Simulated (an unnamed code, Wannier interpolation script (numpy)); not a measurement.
**Strain and the Hall conductivities of Cs**

How sensitive is the Hall response of Cs to the lattice?

Main program and level: unnamed code; PBE, plane waves, spinors with spin–orbit coupling; Wannier interpolation.

## Step 1: Set-up

Symmetry: Fm-3m, No. 225, cubic system. Conventional cell: a = 7.897 Å, b = 7.897 Å, c = 7.897 Å, α = 90.00°, β = 90.00°, γ = 90.00°.

The cell is taken from the Materials Project. This is not the structure that the element takes at ambient conditions.

## Step 2: The state with spin–orbit coupling, the unnamed code

A spin Hall current needs spin–orbit coupling here, so the states are spinors from the start. The run fixes the density and the energy scale for the windows of the Wannier step. A path through the zone is solved too, as a test for the model.

The input, input.yaml:

```yaml
crystal:
  lattice:
    - [0.0, 3.94833574, 3.94833574]
    - [3.94833574, 0.0, 3.94833574]
    - [3.94833574, 3.94833574, 0.0]
  atoms:
    - { symbol: Cs, position: [0.0, 0.0, 0.0] }
kpoints:
  mp_grid: { grid: [5, 5, 5] }
  band_path:
    path:
      - [0.0, 0.0, 0.0]
      - [0.5, 0.0, 0.5]
      - [0.625, 0.25, 0.625]
      - [0.375, 0.375, 0.75]
      - [0.0, 0.0, 0.0]
      - [0.5, 0.5, 0.5]
    npoints: 15
scf:
  occupations: { method: fermi_dirac, width: 0.05 }
  n_extra_bands: 9
  max_iter: 120
hamiltonian:
  xc: pbe
magnetization:
  noncollinear: true
  spin_orbit: true
output:
  write_bands: true
  eigenvalues: true
checkpoint:
  write: ck
```

Run with:

```sh
$ dft run input.yaml --threads 2 --pin off --max-ram 5120MiB --backend cpu --events-out ev --progress --plain --runs-dir out
```

Numbers of over 12 decimals in the logs are rounded to 6 here.

What it wrote:

```text
scf.n_extra_bands = 9 over 9 filled bands (N_el = 9.0): the run solves 18 bands
Engine: dft, aarch64-unknown-linux-gnu
Pseudopotentials: kind: paw_fr
Pseudopotential: Cs, paw_fr, valence charge 9, recommended cutoff 420 eV (normal), Cs.paw#standard-fr
Functional definition: PBE
  parameter kappa = 0.804
  parameter beta = 0.066725
  exchange = pbe_x(kappa = kappa, mu = beta*pi^2/3)
[...]
k-point 0: bands = [... 5 lower, -8.1956, -8.1956, -8.1956, 0.3367, 0.3367, 4.3411, 4.3411, 4.3411, ... 5 higher]
  k-point 1: bands = [... 5 lower, -8.2266, -8.2015, -8.2015, 0.7147, 0.7147, 3.7624, 3.7624, 4.4301, ... 5 higher]
  k-point 2: bands = [... 5 lower, -8.2747, -8.2109, -8.2109, 1.6282, 1.6282, 2.9118, 2.9118, 4.2428, ... 5 higher]
  k-point 9: bands = [... 5 lower, -8.2767, -8.2444, -8.2444, 2.3674, 2.3674, 3.1215, 3.1215, 3.1811, ... 5 higher]
[key lines of the parts left out:]
SCF converged after 6 iterations
Magnetization: |M| = 0.0000 μB,  M = (+0.0000, +0.0000, +0.0000) μB
Free energy (F): -5675.041562 eV
Fermi energy:    1.983426 eV
```

The job ended after 9.3 s (2 threads of Arm Neoverse V1, shared host; peak memory 0.45 GiB).

Numbers from this step:

| Quantity | Value |
| --- | --- |
| Fermi energy | 1.983 eV |

The run, held to time reversal, converged; its Fermi energy lies at 1.98 eV on this program's zero.

## Step 3: Wannier functions

The dense sums are done on a tight-binding model made from this coarse mesh. The frozen window covers the Fermi energy, where the model has to be best; the outer window reaches high to give the trial orbitals states to project on.

Trial orbitals: Cs 6s and Cs 6p (8 spinor functions). The windows are counted from the Fermi energy of the run before: outer to 23.0 eV above it, frozen to 1.9 eV.

input.yaml, the sections that differ from step 2:

```yaml
kpoints:
  mp_grid: { grid: [5, 5, 5] }
checkpoint:
  read: ck
output:
  wannier:
    kmesh: [3, 3, 3]
    projections: [{ species: Cs, l: s, shell: 6 }, { species: Cs, l: p, shell: 6 }]
    seedname: w
    disentanglement: { window: [0.19, 24.98], frozen_window: [0.19, 3.89] }
# crystal, scf, hamiltonian, magnetization: as in step 2
```

What it wrote:

```text
Cs: the file doesn't list 6p, so it is added from the neutral free atom; the dataset's partial waves leave at most 4.1e-4 of an orbital's norm unspanned inside its sphere
[...]
Crystal: 1 atoms, lattice volume = 123.104 Å³
Basis set: ecut = 420 eV, 2421 PW (Γ)
Bands: 18, of which v1, the nominal top of the filled ones, is band 9 counted from 1 (8 counted from 0)
[...]
k-point 0: bands = [... 5 lower, -8.1956, -8.1956, -8.1956, 0.3367, 0.3367, 4.3411, 4.3411, 4.3411, ... 5 higher]
  k-point 1: bands = [... 5 lower, -8.2266, -8.2015, -8.2015, 0.7147, 0.7147, 3.7624, 3.7624, 4.4301, ... 5 higher]
  k-point 2: bands = [... 5 lower, -8.2747, -8.2109, -8.2109, 1.6282, 1.6282, 2.9118, 2.9118, 4.2428, ... 5 higher]
  k-point 9: bands = [... 5 lower, -8.2767, -8.2444, -8.2444, 2.3674, 2.3674, 3.1215, 3.1215, 3.1811, ... 5 higher]
[key lines of the parts left out:]
SCF converged after 2 iterations
Magnetization: |M| = 0.0000 μB,  M = (+0.0000, +0.0000, +0.0000) μB
Free energy (F): -5675.041562 eV
Fermi energy:    1.983427 eV
```

It took 30 s on 2 threads; peak memory 0.62 GiB.

The run wrote the overlaps, projections and energies for the next step.

## Step 4: Interpolation on dense meshes

The spin Berry curvature peaks sharply where spin–orbit coupling splits states near the Fermi energy, so the sum is repeated on finer meshes, and a temperature smooths the occupation step.

A script picks the subspace from the projections, lowers the spread by a short descent, and takes spin and orbital operators from the orthonormalised projections. Pairs of states closer than 0.02 eV are damped in the spin and orbital sums (the key broadening serves the optics alone). Meshes are rounded to multiples of the Wannier mesh, and the results are averaged over the point group, which imposes its zeros and equalities. The tops of the windows are set anew from the energies on the Wannier mesh. 

The input, berry.in:

```
seed = w
model = projections
fermi_energy = 1.98343
temperature = 100
threads = 2
electrons = 1
meshes = 21 21 21  45 45 45  69 69 69
reduce_mesh = true
outer_window = 0.19 24.91
frozen_window = 0.19 4.26
subspace_iterations = 15
spread_steps = 150
start = atomic
broadening = 0.1
bands_file = bands.tsv
path = 0 0 0  0.5 0 0.5  0.625 0.25 0.625  0.375 0.375 0.75  0 0 0  0.5 0.5 0.5
check_window = 1.5
```

Run with:

```sh
$ python berry.py berry.in
```

What it wrote:

```text
Wannier interpolation of Berry-phase quantities

 bands 102, functions 8, k-points 27 (3 3 3), neighbours 8
 states in the outer window: 84 to 92; frozen: 2 to 6
 subspace: Omega_I = 33.7236 A^2 after 15 iterations; least singular value of the projections 3.62e-08; spread descent 150 steps; share on the trial orbitals 0.6304
 total spread 113.9017 A^2
   n      centre (A)                     spread (A^2)
   1    0.0599    0.0015   -0.0420    10.9843
   2    0.0187   -0.0480   -0.0887    10.9539
   3   -0.1280   -0.5400   -0.0721    15.3393
   4    0.2964    0.4164    0.4727    14.9466
   5   -0.4233    0.2750   -0.2068    15.3206
   6    0.0775   -0.4456    0.0767    15.3202
[...]
sums are averaged over 96 operations of the point group (48 with time reversal)
 Fermi level of the model for 1 electrons at 100 K: 1.5654 eV (-418 meV from the typed one)

 bands on the path within 1.5 eV of the Fermi level: miss against the run's own, r.m.s. 259.8 meV, largest 1129 meV (468 levels)
 model ready after 2 s

 anomalous Hall conductivity at the Fermi level (S/cm)
   mesh            T = 0: yz          zx          xy    |  T: yz          zx          xy       seconds   points summed
   21   21   21          0.0         0.0         0.0  |         0.0         0.0         0.0       0.9      9261
   45   45   45          0.0         0.0         0.0  |         0.0         0.0         0.0       0.4      3240
   69   69   69          0.0         0.0         0.0  |         0.0         0.0         0.0       1.0      9828
 mesh 21 21 21: spin Hall z:xy x:yz y:zx      41.3      41.3      41.3; orbital     -58.8     -58.8     -58.8; Nernst   0.000   0.000   0.000
 mesh 45 45 45: spin Hall z:xy x:yz y:zx      26.3      26.3      26.3; orbital     -57.2     -57.2     -57.2; Nernst   0.000   0.000   0.000
 mesh 69 69 69: spin Hall z:xy x:yz y:zx      43.2      43.2      43.2; orbital     -53.7     -53.7     -53.7; Nernst   0.000   0.000   0.000
 largest part removed by the averaging on the shifted mesh 21 21 21 (noise of model and mesh): ahc 30, shc 142, ohc 67

 at the Fermi level, T = 100 K: states below 1.002, density of states 2.468 /eV a cell
[...]
plasma energies xx yy zz (eV):    3.059    3.059    3.059
[...]
spin Hall conductivity ((hbar/e) S/cm); rows current, columns field
   x         0.0        0.0        0.0
             0.0        0.0       43.2
             0.0      -43.2        0.0
   y         0.0        0.0      -43.2
             0.0        0.0        0.0
            43.2        0.0        0.0
   z         0.0       43.2        0.0
           -43.2        0.0        0.0
             0.0        0.0        0.0
 orbital (atom-centred) Hall conductivity ((hbar/e) S/cm); rows current, columns field
   x         0.0        0.0        0.0
             0.0        0.0      -53.7
             0.0       53.7        0.0
   y         0.0        0.0       53.7
             0.0        0.0        0.0
           -53.7        0.0        0.0
   z         0.0      -53.7        0.0
            53.7        0.0        0.0
             0.0        0.0        0.0
[...]
done after 5 s
```

Elapsed: 5.1 s, on 2 threads; peak memory 0.22 GiB; 7 s of CPU time.

The model misses the run's bands near the Fermi energy by more than 50 meV r.m.s. or 400 meV, so its sums are not taken as properties.

This step gave:

| Property | Result |
| --- | --- |
| least singular value of the projections | 3.62e-8 |
| miss along the path near the Fermi energy, r.m.s. | 0.2598 eV |
| miss along the path near the Fermi energy, largest | 1.129 eV |

## Step 5: SCF on spinors, the unnamed code

The cell is changed (axial strain +0.080, counted from the unstrained cell), and the chain is run anew.

The cell differs from the one that the last finished run ended in (a 5.584 → 5.711 Å, b 5.584 → 5.711 Å, c 5.584 → 5.373 Å, α 60.0 → 61.9°, β 60.0 → 61.9°, γ 60.0 → 56.1°).

input.yaml, the sections that differ from step 3:

```yaml
crystal:
  lattice:
    - [0.0, 3.79928784, 4.2642026]
    - [3.79928784, 0.0, 4.2642026]
    - [3.79928784, 3.79928784, 0.0]
  atoms:
    - { symbol: Cs, position: [0.0, 0.0, 0.0] }
kpoints:
  mp_grid: { grid: [5, 5, 5] }
  band_path:
    path:
      - [0.0, 0.0, 0.0]
      - [0.0, 0.5, 0.5]
      - [0.25, 0.75, 0.5]
      - [0.0, 0.5, 0.0]
      - [0.0, 0.0, 0.0]
      - [0.5, 0.5, 0.0]
    npoints: 15
output:
  write_bands: true
  eigenvalues: true
checkpoint:
  write: ck
# scf, hamiltonian, magnetization: as in step 3
```

Run with:

```sh
$ dft run input.yaml --threads 2 --pin off --max-ram 5120MiB --backend cpu --events-out ev --progress --plain --runs-dir out
```

What it wrote:

```text
[...]
Crystal: 1 atoms, lattice volume = 123.104 Å³
Basis set: ecut = 420 eV, 2415 PW (Γ)
Bands: 18, of which v1, the nominal top of the filled ones, is band 9 counted from 1 (8 counted from 0)
Symmetry: 16 space group operations + 16 with time reversal
[...]
k-points: 18 of 125
Projection manifold: j_resolved (fully-relativistic pseudo-atomic orbitals)
[...]
k-point 0: bands = [... 5 lower, -8.2002, -8.1961, -8.1961, 0.3376, 0.3376, 4.1358, 4.1358, 4.4938, ... 5 higher]
  k-point 1: bands = [... 5 lower, -8.2302, -8.2036, -8.2036, 0.7177, 0.7177, 3.7739, 3.7739, 4.2689, ... 5 higher]
  k-point 2: bands = [... 5 lower, -8.2800, -8.2122, -8.2122, 1.6362, 1.6362, 2.9206, 2.9206, 4.0317, ... 5 higher]
  k-point 17: bands = [... 5 lower, -8.2786, -8.2355, -8.2355, 2.3696, 2.3696, 2.8834, 2.8834, 3.1105, ... 5 higher]
[key lines of the parts left out:]
SCF converged after 6 iterations
Magnetization: |M| = 0.0000 μB,  M = (+0.0000, +0.0000, +0.0000) μB
Free energy (F): -5675.037893 eV
Fermi energy:    2.014498 eV
```

It took 12 s on 2 threads; peak memory 0.47 GiB.

Numbers from this step:

```
Fermi energy : 2.014 eV
```

The run, held to time reversal, converged; its Fermi energy lies at 2.01 eV on this program's zero.

## Step 6: The Wannier set

The Wannier step is made anew for this run.

Trial orbitals: Cs 6s and Cs 6p (8 spinor functions). The windows are counted from the Fermi energy of the run before: outer to 23.0 eV above it, frozen to 1.5 eV.

input.yaml, the sections that differ from step 5:

```yaml
kpoints:
  mp_grid: { grid: [5, 5, 5] }
checkpoint:
  read: ck
output:
  wannier:
    kmesh: [3, 3, 3]
    projections: [{ species: Cs, l: s, shell: 6 }, { species: Cs, l: p, shell: 6 }]
    seedname: w
    disentanglement: { window: [0.19, 25.01], frozen_window: [0.19, 3.52] }
# crystal, scf, hamiltonian, magnetization: as in step 5
```

What it wrote:

```text
[...]
Crystal: 1 atoms, lattice volume = 123.104 Å³
Basis set: ecut = 420 eV, 2415 PW (Γ)
Bands: 18, of which v1, the nominal top of the filled ones, is band 9 counted from 1 (8 counted from 0)
Symmetry: 16 space group operations + 16 with time reversal
[...]
k-points: 18 of 125
Projection manifold: j_resolved (fully-relativistic pseudo-atomic orbitals)
[...]
k-point 0: bands = [... 5 lower, -8.2002, -8.1961, -8.1961, 0.3376, 0.3376, 4.1359, 4.1359, 4.4938, ... 5 higher]
  k-point 1: bands = [... 5 lower, -8.2302, -8.2036, -8.2036, 0.7177, 0.7177, 3.7739, 3.7739, 4.2689, ... 5 higher]
  k-point 2: bands = [... 5 lower, -8.2800, -8.2122, -8.2122, 1.6362, 1.6362, 2.9206, 2.9206, 4.0317, ... 5 higher]
  k-point 17: bands = [... 5 lower, -8.2786, -8.2355, -8.2355, 2.3696, 2.3696, 2.8834, 2.8834, 3.1105, ... 5 higher]
[key lines of the parts left out:]
SCF converged after 2 iterations
Magnetization: |M| = 0.0000 μB,  M = (+0.0000, +0.0000, +0.0000) μB
Free energy (F): -5675.037893 eV
Fermi energy:    2.014498 eV
```

Wall time 45 s (2 threads); peak memory 0.64 GiB.

The run wrote the overlaps, projections and energies for the next step.

## Step 7: Interpolation on dense meshes

The script again builds its own model from the overlaps and sums it.

The input, berry.in:

```
seed = w
model = projections
fermi_energy = 2.01450
temperature = 100
threads = 2
electrons = 1
meshes = 21 21 21  45 45 45  69 69 69
reduce_mesh = true
outer_window = 0.19 24.22
frozen_window = 0.19 4.43
subspace_iterations = 15
spread_steps = 150
start = atomic
broadening = 0.2
bands_file = bands.tsv
path = 0 0 0  0 0.5 0.5  0.25 0.75 0.5  0 0.5 0  0 0 0  0.5 0.5 0
check_window = 1.5
```

Run with:

```sh
$ python berry.py berry.in
```

What it wrote:

```text
Wannier interpolation of Berry-phase quantities

 bands 98, functions 8, k-points 27 (3 3 3), neighbours 10
 states in the outer window: 82 to 86; frozen: 4 to 6
 subspace: Omega_I = 32.3931 A^2 after 15 iterations; least singular value of the projections 2.90e-13; spread descent 150 steps; share on the trial orbitals 0.6031
 total spread 67.6902 A^2
   n      centre (A)                     spread (A^2)
   1   -0.5564    0.2884   -1.2040    10.9287
   2   -0.1479    1.1817   -1.2192    10.6251
   3   -0.1467   -1.0476    2.7294     8.3176
   4    0.5288    1.1738    1.9762     9.9323
   5    2.7594   -0.1962    0.0631     6.7661
   6    2.5781    0.9893    0.1215     7.0850
[...]
sums are averaged over 32 operations of the point group (16 with time reversal)
 Fermi level of the model for 1 electrons at 100 K: 1.7085 eV (-306 meV from the typed one)

 bands on the path within 1.5 eV of the Fermi level: miss against the run's own, r.m.s. 275.2 meV, largest 922 meV (476 levels)
 model ready after 3 s

 anomalous Hall conductivity at the Fermi level (S/cm)
   mesh            T = 0: yz          zx          xy    |  T: yz          zx          xy       seconds   points summed
   21   21   21          0.0         0.0         0.0  |         0.0         0.0         0.0       0.9      9261
   45   45   45          0.0         0.0         0.0  |         0.0         0.0         0.0       0.8      7776
   69   69   69          0.0         0.0         0.0  |         0.0         0.0         0.0       2.4     25272
 mesh 21 21 21: spin Hall z:xy x:yz y:zx     137.6      13.2     -36.3; orbital      46.8     -29.8      43.5; Nernst   0.000   0.000   0.000
 mesh 45 45 45: spin Hall z:xy x:yz y:zx     145.4     -24.1     -27.6; orbital      34.5     -27.9      64.0; Nernst   0.000   0.000   0.000
 mesh 69 69 69: spin Hall z:xy x:yz y:zx     150.0     -25.5     -27.9; orbital      32.5     -27.7      64.3; Nernst   0.000   0.000   0.000
 largest part removed by the averaging on the shifted mesh 21 21 21 (noise of model and mesh): ahc 160, shc 145, ohc 43

 at the Fermi level, T = 100 K: states below 1.001, density of states 1.619 /eV a cell
[...]
plasma energies xx yy zz (eV):    3.220    3.220    3.389
[...]
spin Hall conductivity ((hbar/e) S/cm); rows current, columns field
   x         0.0        0.0        0.0
             0.0        0.0      -25.5
             0.0       27.9        0.0
   y         0.0        0.0       25.5
             0.0        0.0        0.0
           -27.9        0.0        0.0
   z         0.0      150.0        0.0
          -150.0        0.0        0.0
             0.0        0.0        0.0
 orbital (atom-centred) Hall conductivity ((hbar/e) S/cm); rows current, columns field
   x         0.0        0.0        0.0
             0.0        0.0      -27.7
             0.0      -64.3        0.0
   y         0.0        0.0       27.7
             0.0        0.0        0.0
            64.3        0.0        0.0
   z         0.0       32.5        0.0
           -32.5        0.0        0.0
             0.0        0.0        0.0
[...]
done after 7 s
```

Wall time 7.3 s (2 threads); peak memory 0.24 GiB.

The model misses the run's bands near the Fermi energy by more than 50 meV r.m.s. or 400 meV, so its sums are not taken as properties.

Numbers from this step:

```
least singular value of the projections            : 2.90e-13
miss along the path near the Fermi energy, r.m.s.  : 0.2752 eV
miss along the path near the Fermi energy, largest : 0.9224 eV
```

## Step 8: The state with spin–orbit coupling, the unnamed code

The cell is changed (axial strain -0.040, counted from the unstrained cell), and the chain is run anew.

The cell differs from the one that the last finished run ended in (a 5.711 → 5.532 Å, b 5.711 → 5.532 Å, c 5.373 → 5.699 Å, α 61.9 → 59.0°, β 61.9 → 59.0°, γ 56.1 → 62.0°).

input.yaml, the sections that differ from step 6:

```yaml
crystal:
  lattice:
    - [0.0, 4.02975329, 3.79040231]
    - [4.02975329, 0.0, 3.79040231]
    - [4.02975329, 4.02975329, 0.0]
  atoms:
    - { symbol: Cs, position: [0.0, 0.0, 0.0] }
kpoints:
  mp_grid: { grid: [5, 5, 5] }
  band_path:
    path:
      - [0.0, 0.0, 0.0]
      - [0.0, 0.5, 0.5]
      - [0.25, 0.75, 0.5]
      - [0.0, 0.5, 0.0]
      - [0.0, 0.0, 0.0]
      - [0.5, 0.5, 0.0]
    npoints: 15
output:
  write_bands: true
  eigenvalues: true
checkpoint:
  write: ck
# scf, hamiltonian, magnetization: as in step 6
```

Run with:

```sh
$ dft run input.yaml --threads 2 --pin off --max-ram 5120MiB --backend cpu --events-out ev --progress --plain --runs-dir out
```

What it wrote:

```text
[...]
Crystal: 1 atoms, lattice volume = 123.104 Å³
Basis set: ecut = 420 eV, 2421 PW (Γ)
Bands: 18, of which v1, the nominal top of the filled ones, is band 9 counted from 1 (8 counted from 0)
Symmetry: 16 space group operations + 16 with time reversal
[...]
k-points: 18 of 125
Projection manifold: j_resolved (fully-relativistic pseudo-atomic orbitals)
[...]
k-point 0: bands = [... 5 lower, -8.1966, -8.1953, -8.1953, 0.3368, 0.3368, 4.2904, 4.2904, 4.3160, ... 5 higher]
  k-point 1: bands = [... 5 lower, -8.2270, -8.2017, -8.2017, 0.7154, 0.7154, 3.7664, 3.7664, 4.3602, ... 5 higher]
  k-point 2: bands = [... 5 lower, -8.2755, -8.2111, -8.2111, 1.6303, 1.6303, 2.9142, 2.9142, 4.1336, ... 5 higher]
  k-point 17: bands = [... 5 lower, -8.2849, -8.2526, -8.2526, 2.5429, 2.5429, 2.8883, 2.8883, 3.4143, ... 5 higher]
[key lines of the parts left out:]
SCF converged after 6 iterations
Magnetization: |M| = 0.0000 μB,  M = (+0.0000, +0.0000, +0.0000) μB
Free energy (F): -5675.041163 eV
Fermi energy:    1.980930 eV
```

It took 11 s on 2 threads; peak memory 0.47 GiB; 22 s of CPU time.

Read from the output:

```
Fermi energy : 1.981 eV
```

The run, held to time reversal, converged; its Fermi energy lies at 1.98 eV on this program's zero.

(Part 1 of 2 ends here.)

[Logs and program files are shortened in this print: banners, set-up blocks, solver, clock and traceback lines can be left out without a mark of their own.]

[Logs are printed without paths, hosts, clocks, repeated set-up lines and the standing remarks that a program may print on its own settings, such as how far it seeks lower states.]

[Hosts, paths, dates, database ids (printed as entryN), source tags and the programs' standing remarks are cut or masked in the printed files.]

[Where a cell is said to come from a database of computed structures, the database is the Materials Project.]

[Lattice constants of own cells that a recipe calls measured were typed without a cited source.]
